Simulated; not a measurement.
# BiSb (model structure): convergence and level of theory in optics

Settings are changed, step by step, from a base run on BiSb (model structure). The cell was made here by substitution or stacking, whether or not such a phase is known.

Method: DFT, PBE, plane-wave PAW, default files, scalar-relativistic, independent-particle optical response without local fields.

In doubt: masses and optical values from hybrid runs of this build are listed as unsure, which bears on optical spectra.

**1. Set-up**

The cell holds 2 atoms: 1 Bi and 1 Sb. Its edges and angles: a = 4.477 Å, b = 4.477 Å, c = 26.866 Å, α = 90.0°, β = 90.0°, γ = 60.0°. All As replaced by Bi in a single layer of SbAs. Vacuum lies along c. The height across the vacuum is the one that the program set for its solve, not the one typed.

**2. Relaxation**

The structure was built or cut out here, so it is relaxed before any spectrum is computed.

This step: DFT, PBE, plane-wave PAW, default files, scalar-relativistic, relaxation.

The input, input.yaml:

```yaml
crystal:
  lattice:
    - [4.47669831, 0.0, 0.0]
    - [2.23834915, 3.87693447, 0.0]
    - [0.0, 0.0, 17.39222307]
  atoms:
    - { symbol: Bi, position: [0.0, 0.0, 0.45592673] }
    - { symbol: Sb, position: [0.66666667, 0.66666667, 0.54407327] }
  periodic: [true, true, false]
kpoints:
  mp_grid: { grid: [7, 7, 1] }
scf:
  occupations: { method: fermi_dirac, width: 0.05 }
hamiltonian:
  xc: pbe
  pseudopotentials: { kind: paw }
output:
  forces: true
  stress: true
relax:
  f_tol: 0.02
  max_steps: 50
  cell: {}
```

On the command line:

```
$ dft run input.yaml --threads 4 --pin off --max-ram 8192MiB --backend cpu --events-out ev --progress --plain --runs-dir out
```

Numbers of over 12 decimals in the logs are rounded to 6 here.

What it wrote:

```text
[...]
F+E_penalty+E_count = -18880.82533903 eV   max|allowed force component| = 3.785e-3 eV/Å   (the final SCF, on the basis selected at the relaxed cell)
  cell:  # Å, volume = 418.9701 Å³
    - [4.243495, 2.7363724615311758e-9, 0]
    - [2.121747, 3.674974, 0]
    - [0, 0, 26.866129]
  atoms:
    - { symbol: Bi, position: [5.08852218241229e-17, 5.551115102446268e-17, 0.292494] }
    - { symbol: Sb, position: [0.666667, 0.666667, 0.354873] }
[key lines of the parts left out:]
SCF converged after 8 iterations
Free energy (F): -18880.825339 eV
Fermi energy:    -4.012452 eV
P = ½ c Tr σ = 0.0004 N/m
```

Elapsed: 11 s, on 4 threads of Intel Xeon Platinum 8488C (Sapphire Rapids), shared host; peak memory 0.73 GiB; 37 s of CPU time.

With the open boundary the program solves in a cell lengthened to 26.9 Å along the normal; volumes below are of that cell.

The steps of the relaxation:

| step | energy less that of the first step (eV) | largest force component (eV/Å) | volume (Å³) |
| --- | --- | --- | --- |
| 1 | 0.0000 | 0.4085 | 466.28 |
| 2 | -0.0054 | 1.0341 | 440.10 |
| 3 | -0.0787 | 0.2266 | 440.99 |
| 4 | -0.0982 | 0.0335 | 430.02 |
| 5 | -0.1042 | 0.0395 | 419.23 |
| 6 | -0.1043 | 0.0035 | 418.97 |
| 7* | -0.1029 | 0.0038 | 418.97 |

Relaxation steps marked * repeat the geometry before them on a plane-wave basis chosen anew for their cell, so energy and pressure can jump there.

Forces are held to the 6 operations that the run works with; a distortion that breaks them can't arise in this run.

| cell as run | before | after | change |
| --- | --- | --- | --- |
| a (Å) | 4.477 | 4.243 | -5.2 % |
| b (Å) | 4.477 | 4.243 | -5.2 % |

The atoms that moved most (Å, along periodic axes as changes of fractional coordinates times the final cell, across vacuum about the mean position):

| atom | dx | dy | dz | length |
| --- | --- | --- | --- | --- |
| Bi1 | 0.000 | 0.000 | -0.071 | 0.071 |
| Sb2 | 0.000 | 0.000 | 0.071 | 0.071 |

Final coordinates:

```
Bi Sb
1.0
     4.24349    0.00000    0.00000
     2.12175    3.67497    0.00000
     0.00000    0.00000   26.86613
Bi Sb
1 1
Direct
  0.00000 0.00000 0.29249
  0.66667 0.66667 0.35487
```

The relaxation ends with a largest force component of 0.0038 eV/Å.

**3. Spectrum**

With the density converged, the vertical transitions are summed over the zone.

This step: DFT, PBE, plane-wave PAW, default files, scalar-relativistic, independent-particle optical response without local fields.

The input, input.yaml:

```yaml
crystal:
  lattice:
    - [4.2434945339, 2.7e-09, 0.0]
    - [2.1217472646, 3.6749740685, 0.0]
    - [0.0, 0.0, 26.8661285731]
  atoms:
    - { symbol: Bi, position: [0.0, 0.0, 0.2924935331] }
    - { symbol: Sb, position: [0.6666666667, 0.6666666667, 0.3548726485] }
  periodic: [true, true, false]
kpoints:
  mp_grid: { grid: [7, 7, 1] }
scf:
  occupations: { method: fixed }
hamiltonian:
  xc: pbe
  pseudopotentials: { kind: paw }
output:
  optics:
    e_range: [0, 10]
    de: 0.05
    sigma: 0.15
    nscf_kmesh: { grid: [15, 15, 1] }
    bands: { spectra_wanted_up_to: 10 }
```

What it wrote:

```text
[...]
Crystal: 2 atoms, lattice volume = 418.970 Å³
Basis set: ecut = 420 eV, 8159 PW (Γ)
Bands: 19, of which v1, the nominal top of the filled ones, is band 15 counted from 1 (14 counted from 0)
[...]
k-points: 8 of 49 (time reversal used)
[...]
SCF 1 converged in 11 iterations: F = -18880.825346 eV  dr2 = 6.99e-13
[...]
SCF converged after 11 iterations
Free energy (F): -18880.825346 eV
[...]
Fermi energy:    -4.512148 eV
[...]
(head of the table of spectra)
# eps_inf(xx yy zz) = 4.424565 4.424565 2.324923
# eps_inf_bands = all
# eps_inf_summed_bands(xx yy zz) = 4.395610 4.395610 2.296432
# eps_inf_completed(xx yy zz) = 4.424565 4.424565 2.324923
# k_sum = mesh_cells
# eps2_relative_error = 0.0006
# eps_inf_relative_error = 0.0039
# f_sum_n_eff(xx yy zz) = 13.847542 13.847542 13.893723 of n_electrons = 30.000000
# f_sum_n_eff_momentum_only(xx yy zz) = 9.277775 9.277775 9.283338
# n_bands = 55
# n_bands_set_by = photon_energy
# valid_up_to_ev = 15.400996
# evaluated_top_ev = 45.350000
# all_electron_strengths = true
# band_completion = completed
# lanczos_steps = 7
# wanted_up_to_ev = 10.000000
# change_inside_cells = 0.0004 (estimated)
```

It took 33 s on 4 threads; peak memory 1.6 GiB; 2.1 min of CPU time.

This step gave:

| Property | Result |
| --- | --- |
| static polarisability along x | 7.322 Å |
| onset (0.5 % absorbance, or the direct gap if higher) | 0.9780 eV |
| strongest absorbance peak | 3.180 eV |
| peak absorbance | 19.06 % |
| least direct gap on the mesh | 0.9780 eV |
| bands summed | 55 |
| spectra valid up to | 15.40 eV |
| program's estimate of the k-sum error in Im epsilon | 0.06 % |
| electrons in the f-sum | 13.85 |

The absorbance of the free sheet, E ∥ x or y has structure finer than the step of the table below, so its rows give means over 0.25 eV, whole bins alone (the curve runs from 0 to 10 eV). Peaks (eV: height): 2.100: 17.2, 3.200: 19.0, 6.550: 5.78.

Table of absorbance of the free sheet, E ∥ x or y by photon energy; means over each step:

photon energy (eV), absorbance of the free sheet, E ∥ x or y (%) and a bar:
```
     0.50        0.0 
     0.75        0.1 
     1.00        1.5 ###
     1.25        2.6 ####
     1.50        2.7 #####
     1.75        5.2 #########
     2.00       14.5 #########################
     2.25       15.0 ##########################
     2.50       12.5 #####################
     2.75       13.1 ######################
     3.00       16.0 ###########################
     3.25       17.6 ##############################
     3.50       12.0 ####################
     3.75       11.4 ####################
     4.00       12.1 #####################
     4.25       10.2 #################
     4.50        9.2 ################
     4.75        8.4 ##############
     5.00        5.3 #########
     5.25        3.6 ######
     5.50        3.2 #####
     5.75        2.4 ####
     6.00        2.2 ####
     6.25        2.9 #####
     6.50        5.3 #########
     6.75        5.0 #########
     7.00        5.3 #########
     7.25        3.9 #######
     7.50        2.9 #####
     7.75        2.7 #####
     8.00        3.2 #####
     8.25        3.6 ######
     8.50        3.6 ######
     8.75        3.8 #######
     9.00        3.5 ######
     9.25        2.5 ####
     9.50        2.1 ####
     9.75        2.3 ####
```

**4. Hybrid HSE06**

With a share of exact exchange the empty bands move up; the electron-hole attraction is still left out at this level.

This step: DFT, HSE06, plane-wave PAW, default files, scalar-relativistic, independent-particle optical response without local fields.

input.yaml, as its differences from that of step 3:

```diff
@@ -10,7 +10,8 @@
 kpoints:
-  mp_grid: { grid: [7, 7, 1] }
+  mp_grid: { grid: [4, 4, 1] }
 scf:
   occupations: { method: fixed }
+  n_extra_bands: 14
 hamiltonian:
-  xc: pbe
+  xc: hse06
   pseudopotentials: { kind: paw }
@@ -21,3 +22,3 @@
     sigma: 0.15
-    nscf_kmesh: { grid: [15, 15, 1] }
-    bands: { spectra_wanted_up_to: 10 }
+    nscf_kmesh: { grid: [6, 6, 1] }
+    bands: scf
```

What it wrote:

```text
[...]
Crystal: 2 atoms, lattice volume = 418.970 Å³
Basis set: ecut = 420 eV, 8159 PW (Γ)
Bands: 29, of which v1, the nominal top of the filled ones, is band 15 counted from 1 (14 counted from 0)
[...]
k-points: 4 of 16 (time reversal used)
[...]
SCF 4 converged in 3 iterations: F = -18888.720265 eV  dr2 = 6.78e-12
[...]
Free energy (F): -18888.720265 eV
[...]
Fermi energy:    -4.805057 eV
[...]
(head of the table of spectra)
# eps_inf(xx yy zz) = 4.301464 4.301464 2.076291
# eps_inf_bands = summed_by_request
# eps_inf_summed_bands(xx yy zz) = 4.301464 4.301464 2.076291
# k_sum = mesh_points (a hybrid's exchange is known at the k-points alone)
# f_sum_n_eff(xx yy zz) = 13.454892 13.454892 12.573951 of n_electrons = 30.000000
# f_sum_n_eff_momentum_only(xx yy zz) = 7.873171 7.873171 7.317136
# n_bands = 29
# valid_up_to_ev = 7.145645
# loss_band_truncation_warned_of = loss_summed_bands_zz
# evaluated_top_ev = 41.400000
# all_electron_strengths = true
```

Wall time 3 min (4 threads); peak memory 1.6 GiB; 12 min of CPU time.

This step gave:

```
static polarisability along x : 7.058 Å
least direct gap on the mesh  : 1.534 eV
bands summed                  : 29
spectra valid up to           : 7.146 eV
electrons in the f-sum        : 13.45
```

The sum runs over mesh points 0.28 Å⁻¹ apart with no interpolation, so peaks are partly noise of the mesh and static values carry its error.

The runs together. Absorbance of the free sheet against photon energy; read off at these points:

| photon energy (eV) | base run (%) | hybrid HSE06 (%) |
| --- | --- | --- |
| 0.500 | 0 | 0 |
| 0.750 | 0.0342 | 0 |
| 1.000 | 1.53 | 3.7e-5 |
| 1.250 | 2.62 | 0.411 |
| 1.500 | 2.67 | 14.4 |
| 1.750 | 4.52 | 2.57 |
| 2.000 | 15.4 | 0.00156 |
| 2.100 | 17.2 | 0.00106 |
| 2.250 | 15.0 | 0.249 |
| 2.500 | 12.2 | 21.4 |
| 2.600 | 12.5 | 28.4 |
| 2.750 | 13.1 | 16.1 |
| 3.000 | 15.9 | 21.2 |
| 3.200 | 19.0 | 10.7 |
| 3.250 | 18.3 | 9.73 |
| 3.500 | 11.6 | 5.95 |
| 3.750 | 11.3 | 21.5 |
| 3.850 | 12.5 | 24.8 |
| 3.900 | 12.6 | 24.6 |
| 4.000 | 12.1 | 18.5 |
| 4.250 | 10.1 | 8.21 |
| 4.500 | 9.23 | 8.69 |
| 4.750 | 8.53 | 9.75 |
| 5.000 | 5.15 | 10.4 |
| 5.250 | 3.50 | 11.6 |
| 5.500 | 3.22 | 9.08 |
| 5.750 | 2.41 | 9.08 |
| 6.000 | 2.20 | 5.68 |
| 6.250 | 2.74 | 4.84 |
| 6.500 | 5.64 | 1.48 |
| 6.550 | 5.78 | 1.64 |
| 6.750 | 4.80 | 3.13 |
| 7.000 | 5.51 | 4.45 |
| 7.250 | 3.86 | - |
| 7.500 | 2.88 | - |
| 7.750 | 2.60 | - |
| 8.000 | 3.16 | - |
| 8.250 | 3.61 | - |
| 8.500 | 3.58 | - |
| 8.750 | 3.88 | - |
| 9.000 | 3.49 | - |
| 9.250 | 2.47 | - |
| 9.500 | 2.10 | - |
| 9.750 | 2.33 | - |
| 10.000 | 2.65 | - |

The static polarisability goes from 7.32 to 7.06 Å and the least direct gap goes from 0.978 to 1.53 eV, at 5.4 times the base run's time. Part of this change is the error of a sum at mesh points without interpolation, not the method.

**5. Outcome**

```
static polarisability along x                         : 7.32 Å
onset (0.5 % absorbance, or the direct gap if higher) : 0.978 eV
strongest absorbance peak                             : 3.18 eV
peak absorbance                                       : 19.1 %
```

The static polarisability moves in “hybrid HSE06” (-4 %, partly through the sum over k). Lines 0.15 eV wide carry a tail of absorption under the direct gap, past the threshold already at 0.89 eV. Excitons and phonon-assisted transitions are missing, and so are local fields; PBE gaps are as a rule too small, which pulls the onset down and the polarisability up, while the missing spin-orbit coupling works the other way with such heavy atoms. In the base run ε includes the program's bounded estimate of what the bands above those summed add. Spin-orbit coupling is left out although heavy atoms are present. In the base run the cell is 26.9 Å high, and the in-plane polarisability is (ε − 1) times that height over 4π; a run in another cell uses its own height.

[Logs are printed without paths, hosts, clocks, repeated set-up lines and the standing remarks that a program may print on its own settings, such as how far it seeks lower states.]

[Hosts, paths, dates, database ids (printed as entryN), source tags and the programs' standing remarks are cut or masked in the printed files.]
